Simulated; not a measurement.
# Preparing KLaPdO3 (C2/m) as a host crystal

Before any defect goes in: KLaPdO3 (C2/m) at rest, and how it screens a charge.

Main program and level: unnamed code; plane-wave PAW DFT, PBEsol; relaxation of the host's cell and atoms; PAW set soft_1, in the first sound run; inputs show where later runs differ.

## (1) Starting point

It takes space group C2/m (No. 12, monoclinic). The conventional cell has a = 13.423 Å, b = 3.984 Å, c = 7.442 Å, α = 90.00°, β = 105.64°, γ = 90.00°. Nearest to K lie 7 O at 2.69 to 2.94 Å. La has 7 O at 2.40 to 2.61 Å nearest. Nearest to Pd lie 4 O at 2.00 to 2.06 Å. Nearest to O lie 1 Pd at 2.06 Å and 3 La at 2.40 to 2.61 Å and 2 K at 2.94 Å. Nearest to O lie 2 Pd at 2.00 Å and 2 La at 2.46 to 2.49 Å and 2 K at 2.84 to 2.89 Å. Nearest to O lie 1 Pd at 2.03 Å and 2 La at 2.50 Å and 3 K at 2.69 to 2.90 Å. Farther neighbours and most contacts between anions are not listed.

## (2) Host cell relaxation

Lattice and positions are set free, within the symmetry that the program keeps.

The input, cell/input.yaml:

```yaml
crystal:
  lattice:
    - [6.7116, -1.992, 0.0]
    - [6.7116, 1.992, 0.0]
    - [-2.0069131, 0.0, 7.166702]
  atoms:
    - { symbol: K, position: [0.35744, 0.35744, 0.4348] }
    - { symbol: K, position: [0.64256, 0.64256, 0.5652] }
    - { symbol: La, position: [0.65026, 0.65026, 0.08272] }
    - { symbol: La, position: [0.34974, 0.34974, 0.91728] }
    - { symbol: Pd, position: [0.00608, 0.00608, 0.77459] }
    - { symbol: Pd, position: [0.99392, 0.99392, 0.22541] }
    - { symbol: O, position: [0.8345, 0.8345, 0.1358] }
    - { symbol: O, position: [0.1655, 0.1655, 0.8642] }
    - { symbol: O, position: [0.4941, 0.4941, 0.203] }
    - { symbol: O, position: [0.5059, 0.5059, 0.797] }
    - { symbol: O, position: [0.151, 0.151, 0.2862] }
    - { symbol: O, position: [0.849, 0.849, 0.7138] }
basis:
  ecutwfc: 420
  xc_grid: 2
hamiltonian:
  xc: pbesol
  pseudopotentials: { kind: paw, paw: { folder: soft_1 }, xc_functional: pbe }
kpoints:
  mp_grid: { grid: [7, 7, 4] }
scf:
  occupations: { method: fixed }
  max_iter: 100
relax:
  f_tol: 0.005
  max_steps: 60
  cell: {}
output:
  forces: true
  stress: true
checkpoint:
  write: "../cell.run"
  compress: false
  write_wavefunctions: false
  write_every: 100000
```

Started as:

```bash
$ dft run input.yaml --threads 4 --pin off --max-ram 15073MiB --backend cpu --events-out ev --progress --plain --runs-dir out
```

Numbers of over 12 decimals in the logs are rounded to 6 here.

What it wrote:

```text
[... repeated set-up lines and file paths are left out, and long positions are rounded to six places ...]
Engine: dft, aarch64-unknown-linux-gnu
Pseudopotentials: kind: paw
Pseudopotential: K, paw, valence charge 9, recommended cutoff 420 eV (normal), soft_1/K.paw
Pseudopotential: La, paw, valence charge 11, recommended cutoff 420 eV (normal), soft_1/La.paw
Pseudopotential: Pd, paw, valence charge 18, recommended cutoff 420 eV (normal), soft_1/Pd.paw
Pseudopotential: O, paw, valence charge 6, recommended cutoff 420 eV (normal), soft_1/O.paw
Functional definition: PBEsol
  exchange = pbesol_x
  correlation = pbesol_c
Crystal: 12 atoms, lattice volume = 191.631 Å³
Basis set: ecut = 420 eV, 3743 PW (Γ), exchange–correlation on 96×96×100 points (8 copies of the dense FFT grid, shifted against one another)
Bands: 68, of which v1, the nominal top of the filled ones, is band 56 counted from 1 (55 counted from 0)
Symmetry: 4 space group operations
Space group: C2/m (ITA 12), of the structure as read, at distance tolerance 5.8e-5 Å
k-points: 60 of 196
Non-local potential: K, projectors of the file, l = 0: 3, l = 1: 2, l = 2: 2
Non-local potential: La, projectors of the file, l = 0: 3, l = 1: 2, l = 2: 2, l = 3: 3
Non-local potential: Pd, projectors of the file, l = 0: 2, l = 1: 2, l = 2: 2, l = 3: 1
Non-local potential: O, projectors of the file, l = 0: 2, l = 1: 2, l = 2: 1
PAW form: soft (Blöchl's): semilocal exchange-correlation on the pseudo side does not see the compensation charge
PAW frozen core: K, regenerated for the run's functional, and the local potential with it (the file was generated under x = pbe(κ = 0.804, μ = 0.219515), c = pbe(β = 0.066725))
PAW frozen core: La, regenerated for the run's functional, and the local potential with it (the file was generated under x = pbe(κ = 0.804, μ = 0.219515), c = pbe(β = 0.066725))
PAW frozen core: Pd, regenerated for the run's functional, and the local potential with it (the file was generated under x = pbe(κ = 0.804, μ = 0.219515), c = pbe(β = 0.066725))
PAW frozen core: O, regenerated for the run's functional, and the local potential with it (the file was generated under x = pbe(κ = 0.804, μ = 0.219515), c = pbe(β = 0.066725))
PAW one-centre angular grid: K, 110 points (default); XC on 64 Gauss nodes
PAW one-centre angular grid: La, 590 points (default); XC on 64 Gauss nodes
PAW one-centre angular grid: Pd, 590 points (default); XC on 64 Gauss nodes
PAW one-centre angular grid: O, 110 points (default); XC on 64 Gauss nodes
Initial density: superposition of atomic densities (chi_scale 0.1, normalization cell, long waves kept (reshape's long-wave potential 0.21 eV rms))
Initial wavefunctions: pseudopotential atomic-orbital guess
Functional: x = pbesol(κ = 0.804, μ = 0.123457), c = pbesol(β = 0.046)
SCF iter   1: F=—  HF=-32578.188952 eV  |F-HF|=—  |Δ(HF+E_count)|=         —  Δρ=6.09e-1  dr2=1.47e3  ethr=3.10e-3  ⟨swp⟩=4.5  Hψ=12748  notcnv=0  defer=355
preconditioner: auto → Resta (q_TF=auto, 2.495 Å⁻¹)  ε∞=8.3  [insulator: Δε(μ)=0.000 eV  Ē_g=9.342 eV  n_scr=50 (ndim 8)  ℏωp=25.2 eV  f_vac=0.000  ε∞_Penn≈8.3]
SCF iter   2: F=—  HF=-32661.275149 eV  |F-HF|=—  |Δ(HF+E_count)|=    8.31e1  Δρ=3.73e-1  dr2=3.76e2  ethr=3.10e-3  ⟨swp⟩=7.1  Hψ=34124  notcnv=0  defer=585
SCF iter   3: F=—  HF=-32582.250061 eV  |F-HF|=—  |Δ(HF+E_count)|=    7.90e1  Δρ=2.01e-1  dr2=1.05e2  ethr=3.10e-3  ⟨swp⟩=4.4  Hψ=12616  notcnv=0  defer=547
SCF iter   4: F=—  HF=-32557.569772 eV  |F-HF|=—  |Δ(HF+E_count)|=    2.47e1  Δρ=1.15e-1  dr2=3.81e1  ethr=3.10e-3  ⟨swp⟩=3.6  Hψ=9372  notcnv=0  defer=531
SCF iter   5: F=—  HF=-32549.526857 eV  |F-HF|=—  |Δ(HF+E_count)|=    8.04e0  Δρ=7.97e-2  dr2=1.92e1  ethr=3.10e-3  ⟨swp⟩=3.0  Hψ=8604  notcnv=0  defer=562
SCF iter   6: F=—  HF=-32545.706027 eV  |F-HF|=—  |Δ(HF+E_count)|=    3.82e0  Δρ=5.20e-2  dr2=9.11e0  ethr=3.10e-3  ⟨swp⟩=3.0  Hψ=9034  notcnv=0  defer=553
SCF iter   7: F=—  HF=-32544.442759 eV  |F-HF|=—  |Δ(HF+E_count)|=    1.26e0  Δρ=3.96e-2  dr2=5.60e0  ethr=3.10e-3  ⟨swp⟩=2.2  Hψ=5828  notcnv=0  defer=583
SCF iter   8: F=—  HF=-32542.866837 eV  |F-HF|=—  |Δ(HF+E_count)|=    1.58e0  Δρ=1.93e-2  dr2=1.40e0  ethr=3.10e-3  ⟨swp⟩=2.7  Hψ=9435  notcnv=0  defer=569
SCF iter   9: F=—  HF=-32542.475983 eV  |F-HF|=—  |Δ(HF+E_count)|=   3.91e-1  Δρ=7.82e-3  dr2=2.18e-1  ethr=1.25e-3  ⟨swp⟩=2.8  Hψ=7771  notcnv=0  defer=587
SCF iter  10: F=—  HF=-32542.405857 eV  |F-HF|=—  |Δ(HF+E_count)|=   7.01e-2  Δρ=1.65e-3  dr2=9.00e-3  ethr=1.94e-4  ⟨swp⟩=3.4  Hψ=7796  notcnv=0  defer=596
SCF iter  11: F=—  HF=-32542.404425 eV  |F-HF|=—  |Δ(HF+E_count)|=   1.43e-3  Δρ=1.07e-3  dr2=2.40e-3  ethr=8.04e-6  ⟨swp⟩=3.2  Hψ=7126  notcnv=0  defer=540
automatic band count: iteration 11 solves 67 bands in place of 68: the levels show a gap, and the empty bands left out lie too high to hold charge; the band table lists the bands solved (type scf.n_extra_bands for more)
SCF iter  12: F=—  HF=-32542.403860 eV  |F-HF|=—  |Δ(HF+E_count)|=   5.65e-4  Δρ=3.32e-4  dr2=2.93e-4  ethr=2.15e-6  ⟨swp⟩=2.3  Hψ=5555  notcnv=0  defer=540
SCF iter  13: F=—  HF=-32542.403810 eV  |F-HF|=—  |Δ(HF+E_count)|=   4.93e-5  Δρ=1.04e-4  dr2=2.38e-5  ethr=2.62e-7  ⟨swp⟩=2.0  Hψ=6618  notcnv=0  defer=540
SCF iter  14: F=—  HF=-32542.403971 eV  |F-HF|=—  |Δ(HF+E_count)|=   1.61e-4  Δρ=2.49e-5  dr2=2.04e-6  ethr=2.13e-8  ⟨swp⟩=2.1  Hψ=7012  notcnv=0  defer=523
SCF iter  15: F=—  HF=-32542.403972 eV  |F-HF|=—  |Δ(HF+E_count)|=   7.05e-7  Δρ=1.23e-5  dr2=4.68e-7  ethr=1.82e-9  ⟨swp⟩=2.0  Hψ=6025  notcnv=0  defer=521
SCF iter  16: F=-32542.403972 eV  HF=-32542.403972 eV  |F-HF|=5.47e-8  |Δ(HF+E_count)|=   4.21e-8  Δρ=6.97e-6  dr2=8.66e-8  ethr=8.93e-11  ⟨swp⟩=3.1  Hψ=16971  notcnv=0
SCF 1 converged in 16 iterations: F = -32542.403972 eV  dr2 = 8.66e-8
  greatest PAW one-centre occupation: 0.999 electrons in one spin orbital (limit 2), on the Pd atom at site 5 (counted from 0), in its partial waves of l = 0
relax step   1: F+E_penalty+E_count = -32542.40397184 eV  Δ(F+E_penalty+E_count) = +0.000e0 eV  max|allowed force component| = 3.804e-1 eV/Å  Δτ_max = 0.0000 Å  P = -2.331 GPa  Ω = 191.631 Å³  (16 SCF iters, dr2 threshold 1.00e-7 eV, accepted)
[... the SCF cycles and remarks between the steps are left out from here to the last step ...]
relax step   2: F+E_penalty+E_count = -32542.34801374 eV  Δ(F+E_penalty+E_count) = +5.596e-2 eV  max|allowed force component| = 6.003e-1 eV/Å  Δτ_max = 0.0808 Å  P = +3.034 GPa  Ω = 185.370 Å³  energy of the carried Pulay correction = +1.006e-2 eV  (9 SCF iters, dr2 threshold 1.20e-6 eV, rejected (line search))
relax step   3: F+E_penalty+E_count = -32542.45373030 eV  Δ(F+E_penalty+E_count) = -4.976e-2 eV  max|allowed force component| = 1.206e-1 eV/Å  Δτ_max = 0.0397 Å  P = -0.213 GPa  Ω = 188.693 Å³  energy of the carried Pulay correction = +4.681e-3 eV  (14 SCF iters, accepted)
relax step   4: F+E_penalty+E_count = -32542.45671252 eV  Δ(F+E_penalty+E_count) = -2.982e-3 eV  max|allowed force component| = 3.971e-2 eV/Å  Δτ_max = 0.0230 Å  P = -0.126 GPa  Ω = 189.175 Å³  energy of the carried Pulay correction = +3.908e-3 eV  (7 SCF iters, dr2 threshold 9.09e-7 eV, accepted)
relax step   5: F+E_penalty+E_count = -32542.45875248 eV  Δ(F+E_penalty+E_count) = -2.040e-3 eV  max|allowed force component| = 2.559e-2 eV/Å  Δτ_max = 0.0122 Å  P = +0.042 GPa  Ω = 188.664 Å³  energy of the carried Pulay correction = +4.727e-3 eV  (8 SCF iters, dr2 threshold 2.29e-7 eV, accepted)
relax step   6: F+E_penalty+E_count = -32542.45894268 eV  Δ(F+E_penalty+E_count) = -1.902e-4 eV  max|allowed force component| = 1.323e-2 eV/Å  Δτ_max = 0.0097 Å  P = +0.016 GPa  Ω = 188.664 Å³  energy of the carried Pulay correction = +4.727e-3 eV  (8 SCF iters, dr2 threshold 4.09e-8 eV, accepted)
relax step   7: F+E_penalty+E_count = -32542.45888859 eV  Δ(F+E_penalty+E_count) = +5.409e-5 eV  max|allowed force component| = 1.303e-2 eV/Å  Δτ_max = 0.0023 Å  P = +0.001 GPa  Ω = 188.727 Å³  energy of the carried Pulay correction = +4.626e-3 eV  (8 SCF iters, dr2 threshold 1.09e-8 eV, accepted)
relax step   8: F+E_penalty+E_count = -32542.45886159 eV  Δ(F+E_penalty+E_count) = +2.699e-5 eV  max|allowed force component| = 5.125e-3 eV/Å  Δτ_max = 0.0014 Å  P = +0.005 GPa  Ω = 188.754 Å³  energy of the carried Pulay correction = +4.583e-3 eV  (6 SCF iters, dr2 threshold 1.06e-8 eV, accepted)
relax step   9: F+E_penalty+E_count = -32542.45888090 eV  Δ(F+E_penalty+E_count) = -1.930e-5 eV  max|allowed force component| = 1.154e-3 eV/Å  Δτ_max = 0.0010 Å  P = +0.002 GPa  Ω = 188.746 Å³  energy of the carried Pulay correction = +4.595e-3 eV  (7 SCF iters, dr2 threshold 1.64e-9 eV, accepted)
relax step  10: F+E_penalty+E_count = -32542.45485709 eV  Δ(F+E_penalty+E_count) = +4.024e-3 eV  max|allowed force component| = 1.103e-3 eV/Å  Δτ_max = 0.0000 Å  P = -0.039 GPa  Ω = 188.746 Å³  stress off target by 5.44e-2 GPa  SCF on the basis re-selected at this cell (its energy is not comparable with the rows above)  (6 SCF iters)
relax step  11: F+E_penalty+E_count = -32542.45497266 eV  Δ(F+E_penalty+E_count) = -1.156e-4 eV  max|allowed force component| = 1.540e-3 eV/Å  Δτ_max = 0.0006 Å  P = +0.005 GPa  Ω = 188.678 Å³  energy of the carried Pulay correction = +1.046e-4 eV  (6 SCF iters, dr2 threshold 7.39e-9 eV, accepted)
iter 1 solved again at ethr=5.68e-7 eV; its pass at ethr=3.10e-3 eV (dr2=6.37e-4 eV) is discarded
SCF iter   1: F=—  HF=-32542.454721 eV  |F-HF|=—  |Δ(HF+E_count)|=         —  Δρ=3.41e-6  dr2=1.24e-8  ethr=5.68e-7  ⟨swp⟩=3.2  Hψ=24505  notcnv=0  defer=599
eigensolver tolerance schedule: the retry pair's looser diagonalisation over-reported the residual by 51361.23 of it (diagonalisation noise at an unbounded share of the residual, at the tolerance the schedule requests for it); [...]
SCF iter   2: F=—  HF=-32542.454888 eV  |F-HF|=—  |Δ(HF+E_count)|=   1.66e-4  Δρ=2.33e-6  dr2=9.49e-9  ethr=1.11e-11  ⟨swp⟩=4.0  Hψ=12212  notcnv=0  defer=599
SCF iter   3: F=—  HF=-32542.454888 eV  |F-HF|=—  |Δ(HF+E_count)|=  9.90e-10  Δρ=1.23e-6  dr2=1.99e-9  ethr=8.47e-12  ⟨swp⟩=2.0  Hψ=4381  notcnv=0  defer=599
SCF iter   4: F=—  HF=-32542.454888 eV  |F-HF|=—  |Δ(HF+E_count)|=  4.77e-10  Δρ=4.84e-7  dr2=5.10e-10  ethr=1.78e-12  ⟨swp⟩=2.0  Hψ=5934  notcnv=0  defer=599
SCF iter   5: F=—  HF=-32542.454888 eV  |F-HF|=—  |Δ(HF+E_count)|=  3.64e-11  Δρ=4.07e-7  dr2=2.64e-10  ethr=1.00e-12  ⟨swp⟩=2.0  Hψ=5455  notcnv=0  defer=599
SCF iter   6: F=-32542.454888 eV  HF=-32542.454888 eV  |F-HF|=1.09e-11  |Δ(HF+E_count)|=  1.82e-11  Δρ=2.37e-7  dr2=6.21e-11  ethr=1.00e-12  ⟨swp⟩=3.0  Hψ=14557  notcnv=0
SCF 12 converged in 6 iterations: F = -32542.454888 eV  dr2 = 6.21e-11
relax step  12: F+E_penalty+E_count = -32542.45488767 eV  Δ(F+E_penalty+E_count) = +8.499e-5 eV  max|allowed force component| = 1.552e-3 eV/Å  Δτ_max = 0.0000 Å  P = +0.004 GPa  Ω = 188.678 Å³  stress off target by 8.34e-3 GPa  SCF on the basis re-selected at this cell (its energy is not comparable with the rows above)  (6 SCF iters)
basis re-selected at this cell: Δ(F+E_penalty+E_count) = +8.499e-5 eV, ΔP = -0.001 GPa vs the last step (what re-selecting the basis moved, of the pressure what is left beyond the Pulay correction that the steps carried, after the strain that the cell walked [...]
SCF converged after 6 iterations
Free energy (F): -32542.454888 eV
Harris-Foulkes:  -32542.454888 eV  (|F-HF|=1.09e-11)
Internal energy: -32542.454888 eV  (E = F + TS)
E sigma→0 (E₀):  -32542.454888 eV
Fermi energy:    10.026419 eV
--- Per-component energies (eV) ---
  E_band       = -741.652516
  E_kinetic    = 2787.220013
  E_local      = -10281.235832  (includes V_loc(G=0)·N_el)
  E_nonlocal   = 1267.226307
  E_hartree    = 4158.552555
  E_xc         = -1254.031558
  E_vxc        = -1515.909997  (∫ρ·V_xc dr)
  E_paw        = -20610.743039  (= ΣΔE_a)
  E_vpaw       = -1316.062670  (= ΣTr[D̂ρ^β])
  E_aug_tail   = 0.005072  (compensation charges beyond the density's cutoff)
  E_ewald      = -8610.819025
  E_core_change = 1.370621  (= ΣΔE_core)
  E_smearing   = -0.000000  (= −TS)
  E_closure    = 0.000000  (closes the sum)
  Σ components = -32542.454888   (vs F -32542.454888, Δ=0.00e0)
--- Forces (eV/Å), atoms counted from 1 ---
  atom   1  K     -0.00028148    -0.00000000    -0.00024500
  atom   2  K      0.00028148     0.00000000     0.00024500
  atom   3  La     0.00009854    -0.00000000     0.00024850
  atom   4  La    -0.00009854     0.00000000    -0.00024850
  atom   5  Pd    -0.00030229    -0.00000000     0.00041740
  atom   6  Pd     0.00030229     0.00000000    -0.00041740
  atom   7  O     -0.00155248    -0.00000000    -0.00017671
  atom   8  O      0.00155248     0.00000000     0.00017671
  atom   9  O      0.00005010     0.00000000     0.00076423
  atom  10  O     -0.00005010    -0.00000000    -0.00076423
  atom  11  O      0.00090535    -0.00000000     0.00048037
  atom  12  O     -0.00090535     0.00000000    -0.00048037
  max |Σ_I F_I| component: 5.42e-20 eV/Å
--- Stress (GPa, compression-positive) ---
        0.007825       0.000000       0.002217
        0.000000       0.005457       0.000000
        0.002217       0.000000      -0.001215
  P = ⅓ Tr σ = 0.0040 GPa (0.040 kbar)
--- Relaxed structure (10 steps of the walk, 9 accepted, 2 SCFs on fresh bases) ---
  F+E_penalty+E_count = -32542.45488767 eV   max|allowed force component| = 1.552e-3 eV/Å   (the final SCF, on the basis selected at the relaxed cell)
  cell:  # Å, volume = 188.6779 Å³
    - [6.661520, -1.976311, -0.00137365]
    - [6.661520, 1.976311, -0.00137365]
    - [-1.993405, 0.0, 7.166172]
  atoms:
    - { symbol: K, position: [0.357952, 0.357952, 0.434234] }
    - { symbol: K, position: [0.642048, 0.642048, 0.565766] }
    - { symbol: La, position: [0.650478, 0.650478, 0.083994] }
    - { symbol: La, position: [0.349522, 0.349522, 0.916006] }
    - { symbol: Pd, position: [0.006535, 0.006535, 0.773652] }
    - { symbol: Pd, position: [0.993465, 0.993465, 0.226348] }
    - { symbol: O, position: [0.833714, 0.833714, 0.137636] }
    - { symbol: O, position: [0.166286, 0.166286, 0.862364] }
    - { symbol: O, position: [0.492651, 0.492651, 0.194140] }
    - { symbol: O, position: [0.507349, 0.507349, 0.805860] }
    - { symbol: O, position: [0.151090, 0.151090, 0.286411] }
    - { symbol: O, position: [0.848910, 0.848910, 0.713589] }
```

Run time: 2.8 min. Hardware: 4 threads of Arm Neoverse V1, shared host; peak memory 1.1 GiB; 11 min of CPU time.

Step by step:

| step | energy less that of the first step (eV) | largest force component (eV/Å) | pressure (GPa) | volume (Å³) |
| --- | --- | --- | --- | --- |
| 1 | 0.0000 | 0.3804 | -2.33 | 191.63 |
| 2 | 0.0560 | 0.6003 | 3.03 | 185.37 |
| 3 | -0.0498 | 0.1206 | -0.21 | 188.69 |
| 4 | -0.0527 | 0.0397 | -0.13 | 189.17 |
| 5 | -0.0548 | 0.0256 | 0.04 | 188.66 |
| 6 | -0.0550 | 0.0132 | 0.02 | 188.66 |
| 7 | -0.0549 | 0.0130 | 0.00 | 188.73 |
| 8 | -0.0549 | 0.0051 | 0.00 | 188.75 |
| 9 | -0.0549 | 0.0012 | 0.00 | 188.75 |
| 10 | -0.0509 | 0.0011 | -0.04 | 188.75 |
| 11 | -0.0510 | 0.0015 | 0.00 | 188.68 |
| 12* | -0.0509 | 0.0016 | 0.00 | 188.68 |

Relaxation steps marked * repeat the geometry before them on a plane-wave basis chosen anew for their cell, so energy and pressure can jump there. The log counts 2 steps on a newly chosen plane-wave basis, not all of them marked here; energy and pressure can jump at such steps. Relaxation step 2 was tried and not accepted.

The run keeps the 4 symmetry operations that it works with, so distortions that break them were not tested.

| cell as run | before | after | change |
| --- | --- | --- | --- |
| a (Å) | 7.001 | 6.948 | -0.7 % |
| b (Å) | 7.001 | 6.948 | -0.7 % |
| c (Å) | 7.442 | 7.438 | -0.1 % |
| α (°) | 104.98 | 104.90 | -0.1 % |
| β (°) | 104.98 | 104.90 | -0.1 % |
| γ (°) | 33.06 | 33.05 | -0.0 % |
| volume (Å³/atom) | 15.97 | 15.72 | -1.5 % |

The atoms that moved most (Å, as changes of fractional coordinates times the final cell):

| atom | dx | dy | dz | length |
| --- | --- | --- | --- | --- |
| O10 | 0.002 | 0.000 | 0.063 | 0.064 |
| O9 | -0.002 | 0.000 | -0.063 | 0.064 |
| O8 | 0.014 | 0.000 | -0.013 | 0.019 |
| O7 | -0.014 | 0.000 | 0.013 | 0.019 |
| Pd5 | 0.008 | 0.000 | -0.007 | 0.010 |
| Pd6 | -0.008 | 0.000 | 0.007 | 0.010 |
| La3 | 0.000 | 0.000 | 0.009 | 0.009 |
| La4 | 0.000 | 0.000 | -0.009 | 0.009 |

Numbers from this step:

- pressure: 0.004022 GPa

The relaxation ends with a largest force component of 0.0016 eV/Å and a pressure of 0.00 GPa.

(Continued in part 2 of 3.)

[Logs are printed without paths, hosts, clocks, repeated set-up lines and the standing remarks that a program may print on its own settings, such as how far it seeks lower states.]

[Hosts, paths, dates, database ids (printed as entryN), source tags and the programs' standing remarks are cut or masked in the printed files.]

[Runs of the host that timed out are not shown.]

[For some hosts the program warned that the k-mesh of the response run may be too coarse for force constants and the static dielectric constant; such warnings are not always shown.]

[The program warned that the k-mesh of a response run behind this text may be too coarse: force constants, and the static dielectric constant and all else formed from them, are not shown converged.]
